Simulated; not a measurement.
# Charge state 0 of Na_i (void) in LiF (Fm-3m)

Aim: the structure, spin and electronic states of Na_i (void) in LiF (Fm-3m) with charge 0. The model is a cell of 54 host atoms with 1 Na put in.

Calculated with an electronic-structure code; plane-wave PAW DFT, PBEsol; relaxation and single points of a defect supercell.

### Step 1. Set-up

The cell holds 55 atoms: 27 Li, 27 F and 1 Na. Its edges and angles: a = 8.499 Å, b = 8.499 Å, c = 8.499 Å, α = 60.0°, β = 60.0°, γ = 60.0°. It derives from LiF (space group Fm-3m). Nearest the centre at fractional (0.083, 0.750, 0.750): Na55 at 0.00 Å, Li17 at 1.73 Å, F54 at 1.73 Å, F16 at 1.73 Å, F12 at 1.73 Å, Li5 at 1.73 Å, Li13 at 1.73 Å, Li35 at 1.73 Å.

The host's dielectric constants go in as inputs: 2.09 for the electrons alone, 9.46 with the ions, from a response run on this crystal (DFPT, PBEsol) at that run's own cell.

The cell's shortest repeat is 8.5 Å.

Spin is on, and the cell's moment is fixed at 1 μB.

### Step 2. Relaxation, PBEsol

Random displacements of about 0.05 Å break the site symmetry at the start, so that the relaxation can reach a distorted minimum if there is one. Forces are taken at one point at (¼, ¼, ¼). The electron count is odd, so at least one spin is unpaired; this run locks the moment at 1 μB.

q0_M1.relax/input.yaml reads:

```yaml
crystal:
  lattice:
    - [0.0, 6.00988155, 6.00988155]
    - [6.00988155, 0.0, 6.00988155]
    - [6.00988155, 6.00988155, 0.0]
  atoms:
    - { symbol: Li, position: [0.0, 0.0, 0.0] }
    - { symbol: F, position: [0.16666667, 0.16666667, 0.16666667] }
    - { symbol: Li, position: [0.0, 0.0, 0.33333333] }
    - { symbol: F, position: [0.16666667, 0.16666667, 0.5] }
    - { symbol: Li, position: [0.0, 0.0, 0.66666667] }
    - { symbol: F, position: [0.16666667, 0.16666667, 0.83333333] }
    - { symbol: Li, position: [0.0, 0.33333333, 0.0] }
    - { symbol: F, position: [0.16666667, 0.5, 0.16666667] }
    - { symbol: Li, position: [0.0, 0.33333333, 0.33333333] }
    - { symbol: F, position: [0.16666667, 0.5, 0.5] }
    - { symbol: Li, position: [0.0, 0.33333333, 0.66666667] }
    - { symbol: F, position: [0.16666667, 0.5, 0.83333333] }
    - { symbol: Li, position: [0.0, 0.66666667, 0.0] }
    - { symbol: F, position: [0.16666667, 0.83333333, 0.16666667] }
    - { symbol: Li, position: [0.0, 0.66666667, 0.33333333] }
    - { symbol: F, position: [0.16666667, 0.83333333, 0.5] }
    - { symbol: Li, position: [0.0, 0.66666667, 0.66666667] }
    - { symbol: F, position: [0.16666667, 0.83333333, 0.83333333] }
    - { symbol: Li, position: [0.33333333, 0.0, 0.0] }
    - { symbol: F, position: [0.5, 0.16666667, 0.16666667] }
    - { symbol: Li, position: [0.33333333, 0.0, 0.33333333] }
    - { symbol: F, position: [0.5, 0.16666667, 0.5] }
    - { symbol: Li, position: [0.33333333, 0.0, 0.66666667] }
    - { symbol: F, position: [0.5, 0.16666667, 0.83333333] }
    - { symbol: Li, position: [0.33333333, 0.33333333, 0.0] }
    - { symbol: F, position: [0.5, 0.5, 0.16666667] }
    - { symbol: Li, position: [0.33333333, 0.33333333, 0.33333333] }
    - { symbol: F, position: [0.5, 0.5, 0.5] }
    - { symbol: Li, position: [0.33333333, 0.33333333, 0.66666667] }
    - { symbol: F, position: [0.5, 0.5, 0.83333333] }
    - { symbol: Li, position: [0.33333333, 0.66666667, 0.0] }
    - { symbol: F, position: [0.5, 0.83333333, 0.16666667] }
    - { symbol: Li, position: [0.33333333, 0.66666667, 0.33333333] }
    - { symbol: F, position: [0.5, 0.83333333, 0.5] }
    - { symbol: Li, position: [0.33333333, 0.66666667, 0.66666667] }
    - { symbol: F, position: [0.5, 0.83333333, 0.83333333] }
    - { symbol: Li, position: [0.66666667, 0.0, 0.0] }
    - { symbol: F, position: [0.83333333, 0.16666667, 0.16666667] }
    - { symbol: Li, position: [0.66666667, 0.0, 0.33333333] }
    - { symbol: F, position: [0.83333333, 0.16666667, 0.5] }
    - { symbol: Li, position: [0.66666667, 0.0, 0.66666667] }
    - { symbol: F, position: [0.83333333, 0.16666667, 0.83333333] }
    - { symbol: Li, position: [0.66666667, 0.33333333, 0.0] }
    - { symbol: F, position: [0.83333333, 0.5, 0.16666667] }
    - { symbol: Li, position: [0.66666667, 0.33333333, 0.33333333] }
    - { symbol: F, position: [0.83333333, 0.5, 0.5] }
    - { symbol: Li, position: [0.66666667, 0.33333333, 0.66666667] }
    - { symbol: F, position: [0.83333333, 0.5, 0.83333333] }
    - { symbol: Li, position: [0.66666667, 0.66666667, 0.0] }
    - { symbol: F, position: [0.83333333, 0.83333333, 0.16666667] }
    - { symbol: Li, position: [0.66666667, 0.66666667, 0.33333333] }
    - { symbol: F, position: [0.83333333, 0.83333333, 0.5] }
    - { symbol: Li, position: [0.66666667, 0.66666667, 0.66666667] }
    - { symbol: F, position: [0.83333333, 0.83333333, 0.83333333] }
    - { symbol: Na, position: [0.083333, 0.75, 0.75] }
  host:
    repeats: [3, 3, 3]
    atoms:
      - { symbol: Li, position: [0.0, 0.0, 0.0] }
      - { symbol: F, position: [0.5, 0.5, 0.5] }
basis:
  ecutwfc: 420
  xc_grid: 2
hamiltonian:
  xc: pbesol
  pseudopotentials: { kind: paw, paw: { folder: soft_1 }, xc_functional: pbe }
kpoints:
  mp_grid: { grid: [1, 1, 1], shift: [0.25, 0.25, 0.25] }
magnetization:
  spin_polarized: true
  initial_magnetization: 1
  spin_locking: { lock_magnetization: hard }
scf:
  occupations: { method: fixed }
  max_iter: 60
output:
  forces: true
  charged_corrections:
    epsilon: 2.09
    static_epsilon: 9.46
    defect_position: [0.083333, 0.75, 0.75]
relax:
  f_tol: 0.02
  max_steps: 80
  random_displacement: { amplitude: 0.05, seed: 2174 }
checkpoint:
  write: "../q0_M1.relax.run"
  compress: false
  write_wavefunctions: true
  write_every: 100000
```

Run with:

```bash
> dft run input.yaml --threads 4 --pin off --max-ram 7536MiB --backend cpu --events-out ev --progress --plain --runs-dir out
```

Numbers of over 12 decimals in the logs are rounded to 6 here.

Output:

```text
[... repeated set-up lines and file paths are left out, and long positions are rounded to six places ...]
Engine: dft, aarch64-unknown-linux-gnu
Pseudopotentials: kind: paw
Pseudopotential: Li, paw, valence charge 3, recommended cutoff 420 eV (normal), soft_1/Li.paw
Pseudopotential: F, paw, valence charge 7, recommended cutoff 420 eV (normal), soft_1/F.paw
Pseudopotential: Na, paw, valence charge 9, recommended cutoff 420 eV (normal), soft_1/Na.paw
Functional definition: PBEsol
  exchange = pbesol_x
  correlation = pbesol_c
Crystal: 55 atoms, lattice volume = 434.138 Å³
Basis set: ecut = 420 eV, 8441 PW (Γ), exchange–correlation on 120×120×120 points (8 copies of the dense FFT grid, shifted against one another)
Bands: 195, of which v1, the nominal top of the filled ones, is band 140 counted from 1 (139 counted from 0)
Symmetry: 1 space group operations
k-points: 1
Non-local potential: Li, projectors of the file, l = 0: 3, l = 1: 2, l = 2: 1
Non-local potential: F, projectors of the file, l = 0: 2, l = 1: 2, l = 2: 1
Non-local potential: Na, projectors of the file, l = 0: 3, l = 1: 2, l = 2: 1
PAW form: soft (Blöchl's): semilocal exchange-correlation on the pseudo side does not see the compensation charge
PAW frozen core: F, regenerated for the run's functional, and the local potential with it (the file was generated under x = pbe(κ = 0.804, μ = 0.219515), c = pbe(β = 0.066725))
PAW frozen core: Na, regenerated for the run's functional, and the local potential with it (the file was generated under x = pbe(κ = 0.804, μ = 0.219515), c = pbe(β = 0.066725))
PAW one-centre angular grid: Li, 110 points (default); XC on 64 Gauss nodes
PAW one-centre angular grid: F, 110 points (default); XC on 64 Gauss nodes
PAW one-centre angular grid: Na, 110 points (default); XC on 64 Gauss nodes
Initial density: superposition of atomic densities (chi_scale 0.1, normalization cell, long waves kept (reshape's long-wave potential 0.44 eV rms))
Starting moments: Σ|m| = 1 μB on 55 of 55 sites
Initial wavefunctions: pseudopotential atomic-orbital guess
Functional: x = pbesol(κ = 0.804, μ = 0.123457), c = pbesol(β = 0.046)
SCF iter   1: F=—  HF=-28646.999129 eV  |F-HF|=—  |Δ(HF+E_count)|=         —  Δρ=4.47e-2 (↑4.43e-2 ↓4.47e-2)  dr2=3.19e1  dr2_m=6.73e-2  M=1.000 μB ∫|m|=1.010 μB  β_m=0.30  ethr=3.10e-3  ⟨swp⟩=5.0  Hψ=1340  notcnv=0  defer=104
preconditioner: auto → Resta (q_TF=auto, 2.534 Å⁻¹)  ε∞=3.4  [insulator: Δε(μ)=1.322 eV  Ē_g=14.800 eV  n_scr=112 (ndim 8)  ℏωp=22.8 eV  f_vac=0.000  ε∞_Penn≈3.4]
spin=Collinear: Resta preconditioning applied to the charge; magnetization (m = ρ↑ − ρ↓) channel mixes plain (no charge-response kernel on spin).
SCF iter   2: F=—  HF=-28641.764610 eV  |F-HF|=—  |Δ(HF+E_count)|=    5.23e0  Δρ=2.79e-2 (↑2.63e-2 ↓2.79e-2)  dr2=1.28e1  dr2_m=1.85e-2  M=1.000 μB ∫|m|=1.007 μB  β_m=0.52  ethr=3.10e-3  ⟨swp⟩=3.0  Hψ=700  notcnv=0  defer=104
SCF iter   3: F=—  HF=-28639.737096 eV  |F-HF|=—  |Δ(HF+E_count)|=    2.03e0  Δρ=7.88e-3 (↑7.23e-3 ↓7.88e-3)  dr2=1.02e0  dr2_m=4.54e-3  M=1.000 μB ∫|m|=1.022 μB  β_m=0.59  ethr=3.10e-3  ⟨swp⟩=3.0  Hψ=709  notcnv=0  defer=103
SCF iter   4: F=—  HF=-28639.597508 eV  |F-HF|=—  |Δ(HF+E_count)|=   1.40e-1  Δρ=2.25e-3 (↑2.22e-3 ↓2.25e-3)  dr2=6.50e-2  dr2_m=1.32e-3  M=1.000 μB ∫|m|=1.031 μB  β_m=0.69  ethr=3.66e-4  ⟨swp⟩=2.0  Hψ=690  notcnv=0  defer=106
SCF iter   5: F=—  HF=-28639.606470 eV  |F-HF|=—  |Δ(HF+E_count)|=   8.96e-3  Δρ=6.08e-4 (↑6.08e-4 ↓5.92e-4)  dr2=4.09e-3  dr2_m=8.49e-5  M=1.000 μB ∫|m|=1.032 μB  β_m=0.82  ethr=2.33e-5  ⟨swp⟩=2.5  Hψ=581  notcnv=0  defer=107
SCF iter   6: F=—  HF=-28639.609573 eV  |F-HF|=—  |Δ(HF+E_count)|=   3.10e-3  Δρ=4.24e-4 (↑4.17e-4 ↓4.24e-4)  dr2=1.58e-3  dr2_m=6.98e-6  M=1.000 μB ∫|m|=1.033 μB  β_m=0.70  ethr=1.47e-6  ⟨swp⟩=2.0  Hψ=626  notcnv=0  defer=107
SCF iter   7: F=—  HF=-28639.609278 eV  |F-HF|=—  |Δ(HF+E_count)|=   2.95e-4  Δρ=6.07e-5 (↑5.69e-5 ↓6.07e-5)  dr2=3.16e-5  dr2_m=3.17e-6  M=1.000 μB ∫|m|=1.033 μB  β_m=0.84  ethr=5.66e-7  ⟨swp⟩=2.0  Hψ=505  notcnv=0  defer=107
SCF iter   8: F=—  HF=-28639.609299 eV  |F-HF|=—  |Δ(HF+E_count)|=   2.10e-5  Δρ=2.33e-5 (↑2.33e-5 ↓2.18e-5)  dr2=4.40e-6  dr2_m=1.28e-7  M=1.000 μB ∫|m|=1.033 μB  β_m=0.81  ethr=3.58e-9  ⟨swp⟩=4.0  Hψ=1049  notcnv=0
SCF iter   9: F=-28639.609298 eV  HF=-28639.609298 eV  |F-HF|=2.59e-7  |Δ(HF+E_count)|=   4.95e-7  Δρ=6.57e-6 (↑6.57e-6 ↓6.27e-6)  dr2=4.58e-7  dr2_m=1.10e-8  M=1.000 μB ∫|m|=1.033 μB  ethr=1.58e-9  ⟨swp⟩=3.0  Hψ=944  notcnv=0
SCF 1 converged in 9 iterations: F = -28639.609298 eV  dr2 = 4.58e-7
  greatest PAW one-centre occupation: 1.009 electrons in one spin orbital (limit 2), on the Na atom at site 54 (counted from 0), in its partial waves of l = 1
relax step   1: F+E_penalty+E_count = -28639.60929816 eV  Δ(F+E_penalty+E_count) = +0.000e0 eV  max|allowed force component| = 3.994e0 eV/Å  Δτ_max = 0.0000 Å  (9 SCF iters, dr2 threshold 1.00e-5 eV, accepted)
[... the SCF cycles and remarks between the steps are left out from here to the last step ...]
relax step   2: F+E_penalty+E_count = -28641.49802526 eV  Δ(F+E_penalty+E_count) = -1.889e0 eV  max|allowed force component| = 2.425e0 eV/Å  Δτ_max = 0.0715 Å  (5 SCF iters, dr2 threshold 1.00e-4 eV, accepted)
relax step   3: F+E_penalty+E_count = -28644.31793131 eV  Δ(F+E_penalty+E_count) = -2.820e0 eV  max|allowed force component| = 1.250e0 eV/Å  Δτ_max = 0.1949 Å  (6 SCF iters, dr2 threshold 1.00e-4 eV, accepted)
relax step   4: F+E_penalty+E_count = -28645.58265440 eV  Δ(F+E_penalty+E_count) = -1.265e0 eV  max|allowed force component| = 4.820e-1 eV/Å  Δτ_max = 0.2000 Å  (6 SCF iters, dr2 threshold 1.00e-4 eV, accepted)
relax step   5: F+E_penalty+E_count = -28645.79963409 eV  Δ(F+E_penalty+E_count) = -2.170e-1 eV  max|allowed force component| = 1.628e-1 eV/Å  Δτ_max = 0.1487 Å  (7 SCF iters, dr2 threshold 3.46e-5 eV, accepted)
relax step   6: F+E_penalty+E_count = -28645.82997399 eV  Δ(F+E_penalty+E_count) = -3.034e-2 eV  max|allowed force component| = 1.218e-1 eV/Å  Δτ_max = 0.2000 Å  (9 SCF iters, dr2 threshold 3.02e-6 eV, accepted)
relax step   7: F+E_penalty+E_count = -28645.87334111 eV  Δ(F+E_penalty+E_count) = -4.337e-2 eV  max|allowed force component| = 1.390e-1 eV/Å  Δτ_max = 0.2000 Å  (9 SCF iters, dr2 threshold 1.69e-6 eV, accepted)
relax step   8: F+E_penalty+E_count = -28645.89178911 eV  Δ(F+E_penalty+E_count) = -1.845e-2 eV  max|allowed force component| = 1.154e-1 eV/Å  Δτ_max = 0.0721 Å  (6 SCF iters, dr2 threshold 1.08e-5 eV, accepted)
relax step   9: F+E_penalty+E_count = -28645.93962598 eV  Δ(F+E_penalty+E_count) = -4.784e-2 eV  max|allowed force component| = 2.670e-1 eV/Å  Δτ_max = 0.2000 Å  (8 SCF iters, dr2 threshold 9.19e-6 eV, accepted)
relax step  10: F+E_penalty+E_count = -28645.99495471 eV  Δ(F+E_penalty+E_count) = -5.533e-2 eV  max|allowed force component| = 2.834e-1 eV/Å  Δτ_max = 0.2000 Å  (7 SCF iters, dr2 threshold 4.92e-5 eV, accepted)
relax step  11: F+E_penalty+E_count = -28646.05657324 eV  Δ(F+E_penalty+E_count) = -6.162e-2 eV  max|allowed force component| = 3.250e-1 eV/Å  Δτ_max = 0.1901 Å  (6 SCF iters, dr2 threshold 8.03e-5 eV, accepted)
relax step  12: F+E_penalty+E_count = -28646.19056566 eV  Δ(F+E_penalty+E_count) = -1.340e-1 eV  max|allowed force component| = 2.839e-1 eV/Å  Δτ_max = 0.1948 Å  (6 SCF iters, dr2 threshold 1.00e-4 eV, accepted)
relax step  13: F+E_penalty+E_count = -28646.34793334 eV  Δ(F+E_penalty+E_count) = -1.574e-1 eV  max|allowed force component| = 4.337e-1 eV/Å  Δτ_max = 0.1918 Å  (7 SCF iters, dr2 threshold 6.15e-5 eV, accepted)
relax step  14: F+E_penalty+E_count = -28646.58935089 eV  Δ(F+E_penalty+E_count) = -2.414e-1 eV  max|allowed force component| = 1.326e-1 eV/Å  Δτ_max = 0.2000 Å  (6 SCF iters, dr2 threshold 1.00e-4 eV, accepted)
relax step  15: F+E_penalty+E_count = -28646.59587122 eV  Δ(F+E_penalty+E_count) = -6.520e-3 eV  max|allowed force component| = 1.442e-1 eV/Å  Δτ_max = 0.0779 Å  (8 SCF iters, dr2 threshold 1.64e-6 eV, accepted)
relax step  16: F+E_penalty+E_count = -28646.60904414 eV  Δ(F+E_penalty+E_count) = -1.317e-2 eV  max|allowed force component| = 1.995e-2 eV/Å  Δτ_max = 0.0494 Å  (7 SCF iters, dr2 threshold 1.94e-6 eV, accepted)
iter 1 solved again at ethr=2.14e-11 eV; its pass at ethr=3.10e-3 eV (dr2=5.97e-8 eV) is discarded
SCF iter   1: F=—  HF=-28646.609044 eV  |F-HF|=—  |Δ(HF+E_count)|=         —  Δρ=2.38e-6 (↑2.25e-6 ↓2.38e-6)  dr2=5.97e-8  dr2_m=2.66e-9  M=1.000 μB ∫|m|=1.040 μB  β_m=0.30  ethr=2.14e-11  ⟨swp⟩=1.0  Hψ=906  notcnv=0  defer=94
iter 2 did not close the SCF: its close was put off for a magnetic moment that had not settled (scf_convergence_deferred on its scf_iter line)
SCF iter   2: F=-28646.609044 eV  HF=-28646.609044 eV  |F-HF|=4.98e-10  |Δ(HF+E_count)|=   1.48e-9  Δρ=1.35e-6 (↑1.32e-6 ↓1.35e-6)  dr2=2.45e-8  dr2_m=1.61e-9  M=1.000 μB ∫|m|=1.040 μB  β_m=0.49  ethr=2.14e-11  ⟨swp⟩=2.0  Hψ=677  notcnv=0
iter 3 did not close the SCF: its close was put off for a magnetic moment that had not settled (scf_convergence_deferred on its scf_iter line)
SCF iter   3: F=-28646.609044 eV  HF=-28646.609044 eV  |F-HF|=3.09e-10  |Δ(HF+E_count)|=   5.25e-9  Δρ=5.42e-7 (↑5.42e-7 ↓5.15e-7)  dr2=4.83e-9  dr2_m=3.02e-10  M=1.000 μB ∫|m|=1.040 μB  β_m=0.67  ethr=8.78e-12  ⟨swp⟩=1.0  Hψ=973  notcnv=0
SCF iter   4: F=-28646.609044 eV  HF=-28646.609044 eV  |F-HF|=3.64e-12  |Δ(HF+E_count)|=   1.23e-9  Δρ=9.10e-8 (↑8.38e-8 ↓9.10e-8)  dr2=7.16e-11  dr2_m=7.54e-12  M=1.000 μB ∫|m|=1.040 μB  ethr=1.73e-12  ⟨swp⟩=1.0  Hψ=968  notcnv=0
SCF 17 converged in 4 iterations: F = -28646.609044 eV  dr2 = 7.16e-11
relax step  17: F+E_penalty+E_count = -28646.60904416 eV  Δ(F+E_penalty+E_count) = -2.150e-8 eV  max|allowed force component| = 1.999e-2 eV/Å  Δτ_max = 0.0000 Å  (4 SCF iters, accepted)
NSCF: frozen V_eff on 1 k-points
the band table was solved once a step of the walk had ended and its energy, with any forces and stress, was formed, with the checks that follow a solve (1860 applications of the Hamiltonian). They found nothing against the state; [...]
SCF converged after 4 iterations
Magnetization: 1.0000 μB (140.0000 up, 139.0000 down)
Absolute magnetization: 1.0426 μB (∫|ρ↑−ρ↓|, with the PAW one-centre terms)
Spin contamination: 0.0006 ħ² per cell (⟨S²⟩ above its minimum at these occupations)
Per-site moments (μB) at R_I (Å): [(0.00636548, 0.806699), (0.00260417, 0.746085), (0.00623354, 0.806134), [... 52 left out ...]
Free energy (F): -28646.609044 eV
Harris-Foulkes:  -28646.609044 eV  (|F-HF|=3.64e-12)
Internal energy: -28646.609044 eV  (E = F + TS)
E sigma→0 (E₀):  -28646.609044 eV
Fermi energy:    10.226518 (↑ 10.226518, ↓ 1.279132) eV
--- Per-component energies (eV) ---
  E_band       = -3258.183488
  E_kinetic    = 5960.659139
  E_local      = -18676.719542  (includes V_loc(G=0)·N_el)
  E_nonlocal   = 2121.995335
  E_hartree    = 6449.512093
  E_xc         = -2360.790842
  E_vxc        = -3050.455692  (∫ρ·V_xc dr)
  E_paw        = -6249.920753  (= ΣΔE_a)
  E_vpaw       = -2512.713132  (= ΣTr[D̂ρ^β])
  E_aug_tail   = 0.026336  (compensation charges beyond the density's cutoff)
  E_ewald      = -15892.571456
  E_core_change = 1.200646  (= ΣΔE_core)
  E_smearing   = -0.000000  (= −TS)
  E_closure    = -0.000000  (closes the sum)
  Σ components = -28646.609044   (vs F -28646.609044, Δ=0.00e0)
--- Forces (eV/Å), atoms counted from 1 ---
  atom   1  Li     0.00165429    -0.00019133    -0.00193969
  atom   2  F      0.00310883    -0.00130208    -0.00196466
  [... 2 atoms left out ...]
  atom   5  Li    -0.01698833     0.00742453     0.00269608
  [... 6 atoms left out ...]
  atom  12  F      0.00214958    -0.00406679     0.00551764
  atom  13  Li    -0.00193879     0.00502577    -0.00625826
  [... 2 atoms left out ...]
  atom  16  F      0.00869773     0.00160260    -0.00426918
  atom  17  Li    -0.00415417     0.00332010    -0.00589266
  atom  18  F     -0.00253349    -0.01678442    -0.00008018
  [... 16 atoms left out ...]
  atom  35  Li    -0.00397868     0.00358242    -0.00265187
  [... 12 atoms left out ...]
  atom  48  F     -0.00486899    -0.00381545     0.00200085
  [... 5 atoms left out ...]
  atom  54  F     -0.00620143    -0.00053567     0.01778640
  atom  55  Na     0.00465272    -0.00228867     0.00748105
  max |Σ_I F_I| component: 1.29e-6 eV/Å
--- Band table (eV) ---
  k-point 0 ↑: bands = ["-45.0865", "-39.4117", "-39.1401", "-39.1269", [... 187 left out ...] "18.5938", "18.8695", "19.1104", "19.2514"]
  k-point 0 ↓: bands = ["-45.0675", "-39.3819", "-39.1118", "-39.1006", [... 187 left out ...] "18.7101", "18.9872", "19.2394", "19.4006"]
--- Relaxed structure (17 steps of the walk, 17 accepted, 0 SCFs on fresh bases) ---
  F+E_penalty+E_count = -28646.60904416 eV   max|allowed force component| = 1.999e-2 eV/Å
  atoms:
    - { symbol: Li, position: [0.006280, -0.012638, 0.008600] }
    - { symbol: F, position: [0.174429, 0.155886, 0.161843] }
    [... 2 atoms left out ...]
    - { symbol: Li, position: [-0.092060, 0.271721, 0.576837] }
    [... 6 atoms left out ...]
    - { symbol: F, position: [0.169630, 0.491183, 0.835637] }
    - { symbol: Li, position: [0.001290, 0.658174, 0.005693] }
    [... 2 atoms left out ...]
    - { symbol: F, position: [0.184587, 0.810297, 0.486429] }
    - { symbol: Li, position: [0.001136, 0.658561, 0.667585] }
    - { symbol: F, position: [0.185296, 0.810410, 0.851095] }
    [... 16 atoms left out ...]
    - { symbol: Li, position: [0.338358, 0.659078, 0.667688] }
    [... 12 atoms left out ...]
    - { symbol: F, position: [0.837195, 0.492514, 0.838075] }
    [... 5 atoms left out ...]
    - { symbol: F, position: [0.820079, 0.809280, 0.851352] }
    - { symbol: Na, position: [0.012423, 0.961394, 0.679613] }
```

The job ended after 2.4 min (4 threads of Arm Neoverse V1, shared host; peak memory 1.2 GiB).

Step by step:

| step | energy less that of the first step (eV) | largest force component (eV/Å) |
| --- | --- | --- |
| 1 | 0.0000 | 3.9944 |
| 2 | -1.8887 | 2.4254 |
| 3 | -4.7086 | 1.2496 |
| 4 | -5.9734 | 0.4820 |
| 5 | -6.1903 | 0.1628 |
| 6 | -6.2207 | 0.1218 |
| 7 | -6.2640 | 0.1390 |
| 8 | -6.2825 | 0.1154 |
| 9 | -6.3303 | 0.2670 |
| 10 | -6.3857 | 0.2834 |
| 11 | -6.4473 | 0.3250 |
| 12 | -6.5813 | 0.2839 |
| 13 | -6.7386 | 0.4337 |
| 14 | -6.9801 | 0.1326 |
| 15 | -6.9866 | 0.1442 |
| 16 | -6.9997 | 0.0199 |
| 17 | -6.9997 | 0.0200 |

The atoms that moved most (Å, from the sites as typed, ahead of the random displacement, the mean shift of all atoms taken out):

| atom | dx | dy | dz | length |
| --- | --- | --- | --- | --- |
| Li5 | 1.089 | -1.085 | 1.074 | 1.875 |
| Na55 | 0.843 | -0.841 | 0.838 | 1.457 |
| Li47 | 0.191 | -0.194 | -0.328 | 0.426 |
| Li11 | 0.178 | 0.315 | 0.169 | 0.399 |
| Li9 | -0.314 | -0.174 | 0.168 | 0.396 |
| F54 | -0.040 | 0.036 | -0.230 | 0.237 |
| F18 | -0.035 | 0.226 | -0.032 | 0.231 |
| F16 | -0.224 | 0.034 | -0.037 | 0.230 |

The largest force component ends at 0.0200 eV/Å, within the tolerance of 0.02 eV/Å. The energy fell by 7.00 eV, counted from the randomly displaced start.

Neighbours of Na55 at the end:

| atom | distance (Å) |
| --- | --- |
| F16 | 2.077 |
| F54 | 2.077 |
| F18 | 2.077 |
| Li5 | 2.154 |
| F42 | 2.237 |
| F4 | 2.237 |
| F40 | 2.237 |
| Li35 | 2.674 |
| Li17 | 2.677 |
| Li13 | 2.678 |

[end of part 1 of 2]

[Logs are printed without paths, hosts, clocks, repeated set-up lines and the standing remarks that a program may print on its own settings, such as how far it seeks lower states.]

[Hosts, paths, dates, database ids (printed as entryN), source tags and the programs' standing remarks are cut or masked in the printed files.]

[A defect's name tells the site on which it was built; relaxed atoms can leave that site.]

[For some hosts the program warned that the k-mesh of the response run may be too coarse for force constants and the static dielectric constant; such warnings are not shown here.]
